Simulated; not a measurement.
**YCo5: parallel and opposed starts**

Does YCo5 prefer parallel or opposed moments?

Method: PBEsol; plane-wave spin-polarised DFT, collinear, default PAW files, self-consistent single point.

Most raw output is cut from this account.

## Step 1: Set-up

The structure is hexagonal, space group P6/mmm (No. 191). The conventional cell has a = 4.942 Å, b = 4.942 Å, c = 3.976 Å, α = 90.00°, β = 90.00°, γ = 120.00°. Y has 18 Co at 2.85 to 3.17 Å nearest. Co has 9 Co at 2.45 to 2.85 Å and 3 Y at 2.85 Å nearest. Nearest to Co lie 8 Co at 2.45 to 2.47 Å and 4 Y at 3.17 Å. Farther neighbours are not listed.

## Step 2: Run 1 (ferro +++++)

A self-consistent run from these starting moments shows which magnetic state they lead to.

All moments start parallel, the simplest order.

File input.yaml:

```yaml
crystal:
  lattice:
    - [4.942, 0.0, 0.0]
    - [-2.471, 4.2798975455, 0.0]
    - [0.0, 0.0, 3.976]
  atoms:
    - { symbol: "Y", position: [0.0, 0.0, 0.0] }
    - { symbol: Co, position: [0.3333333333, 0.6666666667, 0.0], spin: 2.0 }
    - { symbol: Co, position: [0.6666666667, 0.3333333333, 0.0], spin: 2.0 }
    - { symbol: Co, position: [0.5, 0.0, 0.5], spin: 2.0 }
    - { symbol: Co, position: [0.5, 0.5, 0.5], spin: 2.0 }
    - { symbol: Co, position: [0.0, 0.5, 0.5], spin: 2.0 }
magnetization:
  spin_polarized: true
kpoints:
  mp_grid: { grid: [10, 10, 10] }
hamiltonian:
  xc: pbesol
scf:
  occupations: { method: fermi_dirac, width: 0.1 }
  lower_state_search: "off"
checkpoint:
  write: ground.run
  compress: false
  write_wavefunctions: false
  write_every: 100000
```

Command:

```bash
dft run input.yaml --threads 4 --pin off --max-ram 15360MiB --backend cpu --events-out ev --progress --plain --runs-dir out
```

Elapsed: 19 s, on 4 threads of Arm Neoverse V2, shared host; peak memory 0.88 GiB.

Site moment by atom:

| atom | site moment (μB) |
| --- | --- |
| Y1 | -0.17 |
| Co2 | 1.55 |
| Co3 | 1.55 |
| Co4 | 1.57 |
| Co5 | 1.57 |
| Co6 | 1.57 |

The run ends ferromagnetic, with moments up to 1.57 μB.

## Step 3: Start 2: ferri +++−−

Opposed moments come next; the k mesh has the same density, so that energies compare.

input.yaml: that of step 2 with these lines changed.

```diff
@@ -10,4 +10,4 @@
     - { symbol: Co, position: [0.5, 0.0, 0.5], spin: 2.0 }
-    - { symbol: Co, position: [0.5, 0.5, 0.5], spin: 2.0 }
-    - { symbol: Co, position: [0.0, 0.5, 0.5], spin: 2.0 }
+    - { symbol: Co, position: [0.5, 0.5, 0.5], spin: -2.0 }
+    - { symbol: Co, position: [0.0, 0.5, 0.5], spin: -2.0 }
 magnetization:
```

The job ended after 7.8 min (4 threads; peak memory 5.7 GiB; 30 min of CPU time).

Site moment by atom:

| atom | site moment (μB) |
| --- | --- |
| Y1 | -0.17 |
| Co2 | 1.55 |
| Co3 | 1.55 |
| Co4 | 1.57 |
| Co5 | 1.57 |
| Co6 | 1.57 |

The run ends ferromagnetic, with moments up to 1.57 μB; some typed moments turned over.

## Step 4: Start 3: antiferro q=(0,1/2,0) +−+−+−−+−+

Wavevectors q are in fractions of the reciprocal vectors of the first cell as typed.

This order needs a doubled cell of 12 atoms.

input.yaml, the sections that differ from step 3:

```yaml
crystal:
  lattice:
    - [4.942, 0.0, 0.0]
    - [-4.942, 8.559795091, 0.0]
    - [0.0, 0.0, 3.976]
  atoms:
    - { symbol: "Y", position: [0.0, 0.0, 0.0] }
    - { symbol: "Y", position: [0.0, 0.5, 0.0] }
    - { symbol: Co, position: [0.3333333333, 0.3333333334, 0.0], spin: 2.0 }
    - { symbol: Co, position: [0.3333333333, 0.8333333333, 0.0], spin: -2.0 }
    - { symbol: Co, position: [0.6666666667, 0.1666666666, 0.0], spin: 2.0 }
    - { symbol: Co, position: [0.6666666667, 0.6666666666, 0.0], spin: -2.0 }
    - { symbol: Co, position: [0.5, 0.0, 0.5], spin: 2.0 }
    - { symbol: Co, position: [0.5, 0.5, 0.5], spin: -2.0 }
    - { symbol: Co, position: [0.5, 0.25, 0.5], spin: -2.0 }
    - { symbol: Co, position: [0.5, 0.75, 0.5], spin: 2.0 }
    - { symbol: Co, position: [0.0, 0.25, 0.5], spin: -2.0 }
    - { symbol: Co, position: [0.0, 0.75, 0.5], spin: 2.0 }
kpoints:
  mp_grid: { grid: [10, 5, 10] }
# magnetization, hamiltonian, scf, checkpoint: as in step 3
```

Run time: 12 min. Hardware: 4 threads; peak memory 3.1 GiB.

Residual by cycle:

cycle, log10 residual and a bar from the least value:
```
        1        1.3 ##############################
        8       -0.6 ################
       15       -1.7 ########
       22       -1.5 #########
       29        0.6 #########################
       36        0.0 ####################
       43        0.5 ########################
       50        0.3 #######################
       57        0.5 ########################
       64       -2.1 #####
       71       -1.5 #########
       78       -2.7
```

The run was cut off at its time limit.

After 78 cycles the residual stands at 0.0020.

The program's message: “Error: SIGTERM received: cancelled by the caller after 78 completed SCF iterations”

## Step 5: Run 4 (antiferro q=(1/2,1/2,1/2) +−+−+−+−−+)

The cell is doubled to 12 atoms to hold this order.

input.yaml, the sections that differ from step 4:

```yaml
crystal:
  lattice:
    - [9.884, 0.0, 0.0]
    - [2.471, 4.2798975455, 0.0]
    - [4.942, 0.0, 3.976]
  atoms:
    - { symbol: "Y", position: [0.0, 0.0, 0.0] }
    - { symbol: "Y", position: [0.5, 0.0, 0.0] }
    - { symbol: Co, position: [0.8333333333, 0.6666666667, 0.0], spin: 2.0 }
    - { symbol: Co, position: [0.3333333333, 0.6666666667, 0.0], spin: -2.0 }
    - { symbol: Co, position: [0.1666666667, 0.3333333333, 0.0], spin: 2.0 }
    - { symbol: Co, position: [0.6666666667, 0.3333333333, 0.0], spin: -2.0 }
    - { symbol: Co, position: [0.0, 0.0, 0.5], spin: 2.0 }
    - { symbol: Co, position: [0.5, 0.0, 0.5], spin: -2.0 }
    - { symbol: Co, position: [0.75, 0.5, 0.5], spin: 2.0 }
    - { symbol: Co, position: [0.25, 0.5, 0.5], spin: -2.0 }
    - { symbol: Co, position: [0.5, 0.5, 0.5], spin: -2.0 }
    - { symbol: Co, position: [0.0, 0.5, 0.5], spin: 2.0 }
kpoints:
  mp_grid: { grid: [5, 10, 10] }
# magnetization, hamiltonian, scf, checkpoint: as in step 4
```

Wall time 4 min (4 threads); peak memory 3.2 GiB.

The run ends antiferromagnetic, with moments up to 1.15 μB, 96.4 meV an atom above the first run in free energy.

## Step 6: Run 5 (antiferro q=(0,0,1/2) +−+−+−+−+−)

The cell is doubled to 12 atoms to hold this order.

This run holds the same structure in another cell (a 9.884 → 4.942 Å, c 6.343 → 7.952 Å, α 67.1 → 90.0°, β 38.8 → 90.0°, γ 60.0 → 120.0°).

input.yaml, the sections that differ from step 5:

```yaml
crystal:
  lattice:
    - [4.942, 0.0, 0.0]
    - [-2.471, 4.2798975455, 0.0]
    - [0.0, 0.0, 7.952]
  atoms:
    - { symbol: "Y", position: [0.0, 0.0, 0.0] }
    - { symbol: "Y", position: [0.0, 0.0, 0.5] }
    - { symbol: Co, position: [0.3333333333, 0.6666666667, 0.0], spin: 2.0 }
    - { symbol: Co, position: [0.3333333333, 0.6666666667, 0.5], spin: -2.0 }
    - { symbol: Co, position: [0.6666666667, 0.3333333333, 0.0], spin: 2.0 }
    - { symbol: Co, position: [0.6666666667, 0.3333333333, 0.5], spin: -2.0 }
    - { symbol: Co, position: [0.5, 0.0, 0.25], spin: 2.0 }
    - { symbol: Co, position: [0.5, 0.0, 0.75], spin: -2.0 }
    - { symbol: Co, position: [0.5, 0.5, 0.25], spin: 2.0 }
    - { symbol: Co, position: [0.5, 0.5, 0.75], spin: -2.0 }
    - { symbol: Co, position: [0.0, 0.5, 0.25], spin: 2.0 }
    - { symbol: Co, position: [0.0, 0.5, 0.75], spin: -2.0 }
kpoints:
  mp_grid: { grid: [10, 10, 5] }
# magnetization, hamiltonian, scf, checkpoint: as in step 5
```

Wall time 37 s (4 threads); peak memory 1.4 GiB; 2.4 min of CPU time.

The run ends antiferromagnetic, with moments up to 1.28 μB, 74.5 meV an atom above the first run in free energy.

## Step 7: Start 6: antiferro q=(0,0,1/2) +−+−+−+−−+

The cell is doubled to 12 atoms to hold this order.

input.yaml: that of step 6 with these lines changed.

```diff
@@ -16,4 +16,4 @@
     - { symbol: Co, position: [0.5, 0.5, 0.75], spin: -2.0 }
-    - { symbol: Co, position: [0.0, 0.5, 0.25], spin: 2.0 }
-    - { symbol: Co, position: [0.0, 0.5, 0.75], spin: -2.0 }
+    - { symbol: Co, position: [0.0, 0.5, 0.25], spin: -2.0 }
+    - { symbol: Co, position: [0.0, 0.5, 0.75], spin: 2.0 }
 magnetization:
```

Elapsed: 12 min, on 4 threads; peak memory 6.2 GiB.

Residual by cycle:

cycle, log10 residual and a bar from the least value:
```
        1        1.2 ##############################
        7       -1.0 ######################
       13       -2.0 ##################
       20       -0.8 ######################
       26       -1.3 #####################
       32       -1.0 ######################
       38       -1.5 ####################
       44       -1.0 ######################
       50       -1.2 #####################
       57       -1.2 #####################
       63       -0.7 #######################
       69       -6.7
```

The run was cut off at its time limit.

After 69 cycles the residual stands at 2.0e-7.

## Step 8: Energies of the orders

Lowest of the starts tried; no proof of the ground state; «order kept» is no where a typed moment turned over or fell under 0.15 μB. Ranking, by row:

| typed order | final state | order kept | energy over the lowest (meV an atom) | energy (meV a magnetic atom) | largest moment (μB) | net moment (μB a cell) | atoms |
| --- | --- | --- | --- | --- | --- | --- | --- |
| ferri +++-- | ferromagnetic | no | 0 | 0 | 1.572 | 7.136 | 6 |
| ferro +++++ | ferromagnetic | yes | 0 | 0 | 1.572 | 7.136 | 6 |
| antiferro q=(0,0,1/2) +-+-+-+-+- | antiferromagnetic | yes | 74.55 | 89.46 | 1.285 | 0 | 12 |
| antiferro q=(1/2,1/2,1/2) +-+-+-+--+ | antiferromagnetic | yes | 96.39 | 115.7 | 1.149 | 0 | 12 |

## Step 9: Outcome

| Item | Value |
| --- | --- |
| lowest state found | ferromagnetic (typed ferri +++−−) |
| largest site moment in that state | 1.57 μB |
| net moment a cell in that state | 7.14 μB |
| next state | antiferromagnetic, 89.5 meV a magnetic atom higher |

What this shows: Of the runs that finished, the ferromagnetic state from the start «ferri +++−−» lies lowest, with moments up to 1.57 μB, 89 meV a magnetic atom below the next, an antiferromagnetic state. 1 of 4 starts lost or turned typed moments, so their energies belong to the state reached, not the one typed. Not in the ranking, since the run did not finish: «antiferro q=(0,1/2,0) +−+−+−−+−+» and «antiferro q=(0,0,1/2) +−+−+−+−−+».

To bear in mind: Only free energies at a smearing of 0.1 eV are compared; with states at the Fermi level the differences shift at zero width. Only 3 distinct end states were reached, which is no proof of the ground state: further patterns and wavevectors are not in the ranking. The cell is a database entry; whether it is the phase that this substance takes at low temperature was not checked, so the results belong to this structure alone. The program's own search for lower states was off in the run that this rests on.

[Logs and program files are shortened in this print: banners, set-up blocks, solver, clock and traceback lines can be left out without a mark of their own.]

[Logs are printed without paths, hosts, clocks, repeated set-up lines and the standing remarks that a program may print on its own settings, such as how far it seeks lower states.]

[Hosts, paths, dates, database ids (printed as entryN), source tags and the programs' standing remarks are cut or masked in the printed files.]

[Where a cell is said to come from a database of computed structures, the database is the Materials Project.]
